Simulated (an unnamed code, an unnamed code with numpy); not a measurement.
## SnO2: deformation potentials from strained cells

Aim: how do the band edges of SnO2 move and split under small strains? The cell was relaxed beforehand at this level; its volume lies 3.6 % under that of the starting entry.

Calculated with the unnamed code; DFT PBEsol, scalar-relativistic, plane waves, PAW; PAW set soft_1.

Report form: the programs' logs are mostly left out.

**1. Starting point**

Symmetry: P4_2/mnm, No. 136, tetragonal system. The conventional cell has a = 4.769 Å, b = 4.769 Å, c = 3.211 Å, α = 90.00°, β = 90.00°, γ = 90.00°. Nearest to Sn lie 6 O at 2.07 Å. Nearest to O lie 3 Sn at 2.07 Å. Farther neighbours and most contacts between anions are not listed. That group holds within 0.01 Å; judged at 0.001 Å it is Imma (No. 74).

**2. Tighter thresholds**

The runs that follow take small differences, which need a base closer to rest than an ordinary relaxation gives.

input.yaml

```yaml
crystal:
  lattice:
    - [-3.2109321115, 3.3722387356, 3.3722292744]
    - [3.2109321115, -3.3722387356, 3.3722292744]
    - [3.2109321115, 3.3722387356, -3.3722292744]
  atoms:
    - { symbol: Sn, position: [0.999916202, 0.249916202, 0.75] }
    - { symbol: Sn, position: [8.3798e-05, 0.750083798, 0.25] }
    - { symbol: Sn, position: [0.5, 0.5, 0.5] }
    - { symbol: Sn, position: [0.5, 0.0, 0.0] }
    - { symbol: O, position: [0.1937017166, 0.1937708778, 0.5000691612] }
    - { symbol: O, position: [0.6938113607, 0.7501102252, 0.9437011355] }
    - { symbol: O, position: [0.1937017166, 0.6936325554, 0.9999308388] }
    - { symbol: O, position: [0.3064090896, 0.7501102252, 0.5562988645] }
    - { symbol: O, position: [0.6935909104, 0.2498897748, 0.4437011355] }
    - { symbol: O, position: [0.3061886393, 0.2498897748, 0.0562988645] }
    - { symbol: O, position: [0.8062982834, 0.3063674446, 6.91612e-05] }
    - { symbol: O, position: [0.8062982834, 0.8062291222, 0.4999308388] }
kpoints:
  mp_grid: { grid: [6, 6, 6] }
hamiltonian:
  xc: pbesol
  pseudopotentials: { kind: paw, paw: { folder: soft_1 }, xc_functional: pbe }
scf:
  occupations: { method: fixed }
output:
  forces: true
  stress: true
  eigenvalues: true
basis:
  ecutwfc: 600.0
relax:
  adjacent_minimum: "off"
  f_tol: 0.001
  max_steps: 60
  cell: { stress_tol: 0.01 }
```

The run is started by

```bash
dft run input.yaml --threads 4 --pin off --max-ram 16384MiB --backend cpu --events-out ev --progress --plain --runs-dir out
```

Wall time 35 s (4 threads of Arm Neoverse V2, shared host); peak memory 0.99 GiB.

Little changed from the start: no atom moved by 0.005 Å and no cell edge by 0.1 %.

Numbers from this step:

```yaml
free_energy: -28286.5044 eV
pressure: 8.27e-5 GPa
energy_per_atom: -2357.2087 eV
volume_per_atom: 12.17 Å³/atom
vbm_k: 0, 0, 0
cbm_k: 0, 0, 0
gap_on_the_ground_state_mesh: 0.9248 eV
direct_gap_on_the_ground_state_mesh: 0.9248 eV
```

**3. Curvature at the band edges**

Central differences along 13 directions give the curvature at each extremum. Two step lengths are used, which the caption names.

input.yaml

```yaml
crystal:
  lattice:
    - [-3.2113611903, 3.3719414294, 3.371943563]
    - [3.2113611903, -3.3719414294, 3.371943563]
    - [3.2113611903, 3.3719414294, -3.371943563]
  atoms:
    - { symbol: Sn, position: [0.9999573648, 0.2499573648, 0.75] }
    - { symbol: Sn, position: [4.26352e-05, 0.7500426352, 0.25] }
    - { symbol: Sn, position: [0.5, 0.5, 0.5] }
    - { symbol: Sn, position: [0.5, 0.0, 0.0] }
    - { symbol: O, position: [0.1936991247, 0.1937310176, 0.5000318929] }
    - { symbol: O, position: [0.6937453364, 0.7500460212, 0.9436993152] }
    - { symbol: O, position: [0.1936991247, 0.6936672318, 0.9999681071] }
    - { symbol: O, position: [0.3063467059, 0.7500460212, 0.5563006848] }
    - { symbol: O, position: [0.6936532941, 0.2499539788, 0.4436993152] }
    - { symbol: O, position: [0.3062546636, 0.2499539788, 0.0563006848] }
    - { symbol: O, position: [0.8063008753, 0.3063327682, 3.18929e-05] }
    - { symbol: O, position: [0.8063008753, 0.8062689824, 0.4999681071] }
kpoints:
  mp_grid: { grid: [6, 6, 6] }
hamiltonian:
  xc: pbesol
  pseudopotentials: { kind: paw, paw: { folder: soft_1 }, xc_functional: pbe }
scf:
  occupations: { method: gaussian, width: 0.01 }
  n_extra_bands: 18
output:
  eigenvalues: true
  eigenstates:
    kpoints:
      - [0.0, 0.0, 0.0]
      - [-0.004088832, 0.004088832, 0.004088832]
      - [0.004293289, -0.004293289, 0.004293289]
      - [0.004293292, 0.004293292, -0.004293292]
      - [0.000144573, -0.000144573, 0.005927055]
      - [-0.005927055, 0.005927055, -0.000144573]
      - [0.000144575, 0.005927057, -0.000144575]
      - [-0.005927057, -0.000144575, 0.005927057]
      [... 98 more points cut here ...]
basis:
  ecutwfc: 600.0
checkpoint:
  read: start.run
  write: ck
  compress: false
  write_wavefunctions: false
  write_every: 100000
```

The job ended after 23 s (4 threads; peak memory 1.2 GiB).

This step gave:

| Property | Result |
| --- | --- |
| gap | 0.9248 eV |
| least direct gap at the extrema | 0.9248 eV |

Principal masses from central differences at 0.008 and 0.03 1/Å; none where several bands meet, where no mass tensor could be fitted or where the gap at the point is too small for a parabola. Band extrema:

| band | point | k1 | k2 | k3 | valleys in the zone | degeneracy | E - E_VBM (eV) | direct gap there (eV) | m1 (m_e) | m2 (m_e) | m3 (m_e) | DOS mass of one valley (m_e) | conductivity mass (m_e) | non-parabolicity (1/eV) |
| --- | --- | --- | --- | --- | --- | --- | --- | --- | --- | --- | --- | --- | --- | --- |
| conduction | Γ | 0 | 0 | 0 | 1 | 1 | 0.9248 | 0.9248 | 0.168 | 0.186 | 0.186 | 0.18 | 0.18 | - |
| valence | Γ | 0 | 0 | 0 | 1 | 1 | 0 | 0.9248 | 1.26 | 1.26 | 1.75 | 1.41 | 1.39 | - |

The refined gap is 0.925 eV, within a few meV of the value on the ground-state mesh.

**4. Strained cell: uniform, +0.5 %**

Uniform scaling of the cell gives the volume potentials and the stiffness against it.

The cell differs from the one that the last finished run ended in (a 5.749 → 5.778 Å, b 5.749 → 5.778 Å, c 5.749 → 5.778 Å).

input.yaml

```yaml
crystal:
  lattice:
    - [-3.2274179963, 3.3888011365, 3.3888032808]
    - [3.2274179963, -3.3888011365, 3.3888032808]
    - [3.2274179963, 3.3888011365, -3.3888032808]
  atoms:
    - { symbol: Sn, position: [0.9999573648, 0.2499573648, 0.75] }
    - { symbol: Sn, position: [4.26352e-05, 0.7500426352, 0.25] }
    - { symbol: Sn, position: [0.5, 0.5, 0.5] }
    - { symbol: Sn, position: [0.5, 0.0, 0.0] }
    - { symbol: O, position: [0.1936991247, 0.1937310176, 0.5000318929] }
    - { symbol: O, position: [0.6937453364, 0.7500460212, 0.9436993152] }
    - { symbol: O, position: [0.1936991247, 0.6936672318, 0.9999681071] }
    - { symbol: O, position: [0.3063467059, 0.7500460212, 0.5563006848] }
    - { symbol: O, position: [0.6936532941, 0.2499539788, 0.4436993152] }
    - { symbol: O, position: [0.3062546636, 0.2499539788, 0.0563006848] }
    - { symbol: O, position: [0.8063008753, 0.3063327682, 3.18929e-05] }
    - { symbol: O, position: [0.8063008753, 0.8062689824, 0.4999681071] }
kpoints:
  mp_grid: { grid: [4, 4, 4] }
hamiltonian:
  xc: pbesol
  pseudopotentials: { kind: paw, paw: { folder: soft_1 }, xc_functional: pbe }
scf:
  occupations: { method: gaussian, width: 0.01 }
  n_extra_bands: 11
output:
  forces: true
  stress: true
  eigenvalues: true
  eigenstates: { kpoints: [[0.0, 0.0, 0.0], [0.0, 0.0, 0.0]] }
  write_potential: true
  volumetric_format: npy
basis:
  ecutwfc: 600.0
relax:
  adjacent_minimum: "off"
  f_tol: 0.002
  max_steps: 30
```

Run time: 14 s. Hardware: 4 threads; peak memory 0.77 GiB.

Hardly anything moved in the relaxation; the energy changed by under 0.2 meV an atom.

From the run's Fermi level; bands 1 to 52 are filled. Levels at the listed points:

| k1 | k2 | k3 | band 50 (eV) | band 51 (eV) | band 52 (eV) | band 53 (eV) | band 54 (eV) | band 55 (eV) |
| --- | --- | --- | --- | --- | --- | --- | --- | --- |
| 0 | 0 | 0 | -1.14 | -1.14 | -0.3829 | 0.3829 | 4.056 | 4.056 |
| 0 | 0 | 0 | -1.14 | -1.14 | -0.3829 | 0.3829 | 4.056 | 4.056 |

The pressure is -2.83 GPa.

**5. Strained cell: uniform, -0.5 %**

The same strain reversed: the difference of the two runs gives the linear term.

The cell differs from the one that the last finished run ended in (a 5.778 → 5.720 Å, b 5.778 → 5.720 Å, c 5.778 → 5.720 Å).

input.yaml, as its differences from that of step 4:

```diff
@@ -2,5 +2,5 @@
   lattice:
-    - [-3.2274179963, 3.3888011365, 3.3888032808]
-    - [3.2274179963, -3.3888011365, 3.3888032808]
-    - [3.2274179963, 3.3888011365, -3.3888032808]
+    - [-3.1953043844, 3.3550817222, 3.3550838452]
+    - [3.1953043844, -3.3550817222, 3.3550838452]
+    - [3.1953043844, 3.3550817222, -3.3550838452]
   atoms:
```

Elapsed: 13 s, on 4 threads; peak memory 0.76 GiB.

Hardly anything moved in the relaxation; the energy changed by under 0.2 meV an atom.

From the run's Fermi level; bands 1 to 52 are filled. Levels at the listed points:

| k1 | k2 | k3 | band 50 (eV) | band 51 (eV) | band 52 (eV) | band 53 (eV) | band 54 (eV) | band 55 (eV) |
| --- | --- | --- | --- | --- | --- | --- | --- | --- |
| 0 | 0 | 0 | -1.329 | -1.329 | -0.544 | 0.544 | 4.156 | 4.156 |
| 0 | 0 | 0 | -1.329 | -1.329 | -0.544 | 0.544 | 4.156 | 4.156 |

The pressure is 3.03 GPa.

**6. Strained cell: along x, +0.5 %**

A stretch along x gives the potentials and stresses for that axis.

The cell differs from the one that the last finished run ended in (a 5.720 → 5.758 Å, b 5.720 → 5.758 Å, c 5.720 → 5.758 Å, α 112.1 → 111.8°).

input.yaml, as its differences from that of step 5:

```diff
@@ -2,5 +2,5 @@
   lattice:
-    - [-3.1953043844, 3.3550817222, 3.3550838452]
-    - [3.1953043844, -3.3550817222, 3.3550838452]
-    - [3.1953043844, 3.3550817222, -3.3550838452]
+    - [-3.2274179963, 3.3719414294, 3.371943563]
+    - [3.2274179963, -3.3719414294, 3.371943563]
+    - [3.2274179963, 3.3719414294, -3.371943563]
   atoms:
```

It took 11 s on 4 threads; peak memory 0.76 GiB.

No atom moved by 0.005 Å in the relaxation.

From the run's Fermi level; bands 1 to 52 are filled. Levels at the listed points:

| k1 | k2 | k3 | band 50 (eV) | band 51 (eV) | band 52 (eV) | band 53 (eV) | band 54 (eV) | band 55 (eV) |
| --- | --- | --- | --- | --- | --- | --- | --- | --- |
| 0 | 0 | 0 | -1.187 | -1.187 | -0.4279 | 0.4279 | 4.104 | 4.104 |
| 0 | 0 | 0 | -1.187 | -1.187 | -0.4279 | 0.4279 | 4.104 | 4.104 |

**7. Strained cell: along x, -0.5 %**

The cell differs from the one that the last finished run ended in (a 5.758 → 5.740 Å, b 5.758 → 5.740 Å, c 5.758 → 5.740 Å, α 111.8 → 112.4°, β 108.3 → 108.1°, γ 108.3 → 108.1°).

input.yaml, as its differences from that of step 6:

```diff
@@ -2,5 +2,5 @@
   lattice:
-    - [-3.2274179963, 3.3719414294, 3.371943563]
-    - [3.2274179963, -3.3719414294, 3.371943563]
-    - [3.2274179963, 3.3719414294, -3.371943563]
+    - [-3.1953043844, 3.3719414294, 3.371943563]
+    - [3.1953043844, -3.3719414294, 3.371943563]
+    - [3.1953043844, 3.3719414294, -3.371943563]
   atoms:
```

It took 11 s on 4 threads; peak memory 0.76 GiB.

No atom moved by 0.005 Å in the relaxation.

From the run's Fermi level; bands 1 to 52 are filled. Levels at the listed points:

| k1 | k2 | k3 | band 50 (eV) | band 51 (eV) | band 52 (eV) | band 53 (eV) | band 54 (eV) | band 55 (eV) |
| --- | --- | --- | --- | --- | --- | --- | --- | --- |
| 0 | 0 | 0 | -1.279 | -1.279 | -0.4966 | 0.4966 | 4.105 | 4.105 |
| 0 | 0 | 0 | -1.279 | -1.279 | -0.4966 | 0.4966 | 4.105 | 4.105 |

**8. Strained cell: along y, +0.5 %**

A stretch along y gives the potentials and stresses for that axis.

The cell differs from the one that the last finished run ended in (a 5.740 → 5.759 Å, b 5.740 → 5.759 Å, c 5.740 → 5.759 Å, γ 108.1 → 108.3°).

input.yaml, as its differences from that of step 7:

```diff
@@ -2,5 +2,5 @@
   lattice:
-    - [-3.1953043844, 3.3719414294, 3.371943563]
-    - [3.1953043844, -3.3719414294, 3.371943563]
-    - [3.1953043844, 3.3719414294, -3.371943563]
+    - [-3.2113611903, 3.3888011365, 3.371943563]
+    - [3.2113611903, -3.3888011365, 3.371943563]
+    - [3.2113611903, 3.3888011365, -3.371943563]
   atoms:
```

Run time: 11 s. Hardware: 4 threads; peak memory 0.76 GiB.

From the run's Fermi level; bands 1 to 52 are filled. Levels at the listed points:

| k1 | k2 | k3 | band 50 (eV) | band 51 (eV) | band 52 (eV) | band 53 (eV) | band 54 (eV) | band 55 (eV) |
| --- | --- | --- | --- | --- | --- | --- | --- | --- |
| 0 | 0 | 0 | -1.224 | -1.194 | -0.4394 | 0.4394 | 4.069 | 4.093 |
| 0 | 0 | 0 | -1.224 | -1.194 | -0.4394 | 0.4394 | 4.069 | 4.093 |

**9. Strained cell: along y, -0.5 %**

The cell differs from the one that the last finished run ended in (a 5.759 → 5.739 Å, b 5.759 → 5.739 Å, c 5.759 → 5.739 Å, α 112.2 → 112.0°, β 107.9 → 108.5°, γ 108.3 → 108.0°).

input.yaml, as its differences from that of step 8:

```diff
@@ -2,5 +2,5 @@
   lattice:
-    - [-3.2113611903, 3.3888011365, 3.371943563]
-    - [3.2113611903, -3.3888011365, 3.371943563]
-    - [3.2113611903, 3.3888011365, -3.371943563]
+    - [-3.2113611903, 3.3550817222, 3.371943563]
+    - [3.2113611903, -3.3550817222, 3.371943563]
+    - [3.2113611903, 3.3550817222, -3.371943563]
   atoms:
```

The job ended after 11 s (4 threads; peak memory 0.76 GiB).

From the run's Fermi level; bands 1 to 52 are filled. Levels at the listed points:

| k1 | k2 | k3 | band 50 (eV) | band 51 (eV) | band 52 (eV) | band 53 (eV) | band 54 (eV) | band 55 (eV) |
| --- | --- | --- | --- | --- | --- | --- | --- | --- |
| 0 | 0 | 0 | -1.272 | -1.243 | -0.4856 | 0.4856 | 4.118 | 4.142 |
| 0 | 0 | 0 | -1.272 | -1.243 | -0.4856 | 0.4856 | 4.118 | 4.142 |

**10. Strained cell: along z, +0.5 %**

A stretch along z gives the potentials and stresses for that axis.

The cell differs from the one that the last finished run ended in (a 5.739 → 5.759 Å, b 5.739 → 5.759 Å, c 5.739 → 5.759 Å, α 112.0 → 112.2°).

input.yaml, as its differences from that of step 9:

```diff
@@ -2,5 +2,5 @@
   lattice:
-    - [-3.2113611903, 3.3550817222, 3.371943563]
-    - [3.2113611903, -3.3550817222, 3.371943563]
-    - [3.2113611903, 3.3550817222, -3.371943563]
+    - [-3.2113611903, 3.3719414294, 3.3888032808]
+    - [3.2113611903, -3.3719414294, 3.3888032808]
+    - [3.2113611903, 3.3719414294, -3.3888032808]
   atoms:
```

It took 11 s on 4 threads; peak memory 0.76 GiB; 43 s of CPU time.

From the run's Fermi level; bands 1 to 52 are filled. Levels at the listed points:

| k1 | k2 | k3 | band 50 (eV) | band 51 (eV) | band 52 (eV) | band 53 (eV) | band 54 (eV) | band 55 (eV) |
| --- | --- | --- | --- | --- | --- | --- | --- | --- |
| 0 | 0 | 0 | -1.224 | -1.194 | -0.4394 | 0.4394 | 4.069 | 4.093 |
| 0 | 0 | 0 | -1.224 | -1.194 | -0.4394 | 0.4394 | 4.069 | 4.093 |

**11. Strained cell: along z, -0.5 %**

The opposite sign, so that central differences cancel the even orders.

The cell differs from the one that the last finished run ended in (a 5.759 → 5.739 Å, b 5.759 → 5.739 Å, c 5.759 → 5.739 Å, α 112.2 → 112.0°, β 108.3 → 108.0°, γ 107.9 → 108.5°).

input.yaml, as its differences from that of step 10:

```diff
@@ -2,5 +2,5 @@
   lattice:
-    - [-3.2113611903, 3.3719414294, 3.3888032808]
-    - [3.2113611903, -3.3719414294, 3.3888032808]
-    - [3.2113611903, 3.3719414294, -3.3888032808]
+    - [-3.2113611903, 3.3719414294, 3.3550838452]
+    - [3.2113611903, -3.3719414294, 3.3550838452]
+    - [3.2113611903, 3.3719414294, -3.3550838452]
   atoms:
```

Wall time 11 s (4 threads); peak memory 0.75 GiB; 43 s of CPU time.

From the run's Fermi level; bands 1 to 52 are filled. Levels at the listed points:

| k1 | k2 | k3 | band 50 (eV) | band 51 (eV) | band 52 (eV) | band 53 (eV) | band 54 (eV) | band 55 (eV) |
| --- | --- | --- | --- | --- | --- | --- | --- | --- |
| 0 | 0 | 0 | -1.272 | -1.243 | -0.4856 | 0.4856 | 4.118 | 4.142 |
| 0 | 0 | 0 | -1.272 | -1.243 | -0.4856 | 0.4856 | 4.118 | 4.142 |

**12. Deformation potentials**

Levels of different cells share no zero. Differences between bands need none; single edges are taken against the potential at the nuclei.

This step: DFT PBEsol, scalar-relativistic, plane waves, PAW; PAW set soft_1 (unnamed code with numpy post-processing).

Numbers from this step:

- modulus for uniform scaling (Voigt): 195.1 GPa
- conduction volume potential: -8.875 eV, from the electrostatic potential at the nuclei
- valence volume potential: 1.863 eV, from the electrostatic potential at the nuclei
- longitudinal constants: 403.9, 385.7, 385.7 GPa, along x, y and z of the run's Cartesian frame, ions relaxed
- effective acoustic potentials: 9.18, 1.87 eV, electrons and holes, as the scattering model takes them: the volume part, with a shear part where a uniaxial potential or b and d were obtained; below cubic symmetry the r.m.s. over the strain directions that were run, each counted once
- bulk modulus: 186.2 GPa
- volume deformation potential of the gap: -10.74 eV, dE_gap/dlnV
- pressure coefficient of the gap: 53.6 meV/GPa

Central differences at +-0.005; hydro per unit volume strain; mean over a degenerate set; potential at the nuclei: smooth potential under a Gaussian of 0.2 Å, mean over atoms; neither reference gives absolute potentials. Deformation, by row:

| strain | band | point | kx (Å⁻¹) | ky (Å⁻¹) | kz (Å⁻¹) | dE/d(strain), from the electrostatic potential at the nuclei (eV) | the same from the deepest semicore band (eV) | lowest branch less the mean (eV) | highest branch less the mean (eV) |
| --- | --- | --- | --- | --- | --- | --- | --- | --- | --- |
| hydro | conduction | Γ | 0 | 0 | 0 | -8.875 | - | - | - |
| hydro | valence | Γ | 0 | 0 | 0 | 1.863 | - | - | - |
| xx | conduction | Γ | 0 | 0 | 0 | -12.16 | - | - | - |
| xx | valence | Γ | 0 | 0 | 0 | 1.578 | - | - | - |
| yy | conduction | Γ | 0 | 0 | 0 | -7.243 | - | - | - |
| yy | valence | Γ | 0 | 0 | 0 | 2.003 | - | - | - |
| zz | conduction | Γ | 0 | 0 | 0 | -7.243 | - | - | - |
| zz | valence | Γ | 0 | 0 | 0 | 2.003 | - | - | - |

One per cent more volume, by uniform scaling, moves the gap of 0.92 eV by -107 meV.

**13. Outcome**

* modulus for uniform scaling (Voigt): 195.1 GPa
* conduction volume potential: -8.875 eV, from the electrostatic potential at the nuclei
* valence volume potential: 1.863 eV, from the electrostatic potential at the nuclei
* longitudinal constants: 403.9, 385.7, 385.7 GPa, along x, y and z of the run's Cartesian frame, ions relaxed
* effective acoustic potentials: 9.18, 1.87 eV, electrons and holes, as the scattering model takes them: the volume part, with a shear part where a uniaxial potential or b and d were obtained; below cubic symmetry the r.m.s. over the strain directions that were run, each counted once
* bulk modulus: 186.2 GPa
* volume deformation potential of the gap: -10.74 eV, dE_gap/dlnV
* pressure coefficient of the gap: 53.6 meV/GPa

The gap changes by -10.74 eV per unit of uniform volume strain, and by 54 meV per GPa of hydrostatic pressure. Uniform shrinking of the cell opens the gap. Differences between bands need no reference. Shifts of a single edge depend on the reference, and the one used here is not absolute. Spin–orbit coupling is left out, which can shift and split bands of the heavier elements. The PAW files were made for PBE, whichever functional acts on the valence electrons. Below cubic symmetry pressure strains the axes unequally, so the pressure coefficient is built from the potentials along the axes and differs from −a/B. The relaxation ended in space group P4_2/mnm.

[Launcher and loader lines and one remark on files are left out of these logs.]

[Logs are printed without paths, hosts, clocks, repeated set-up lines and the standing remarks that a program may print on its own settings, such as how far it seeks lower states.]

[Hosts, paths, dates, database ids (printed as entryN), source tags and the programs' standing remarks are cut or masked in the printed files.]
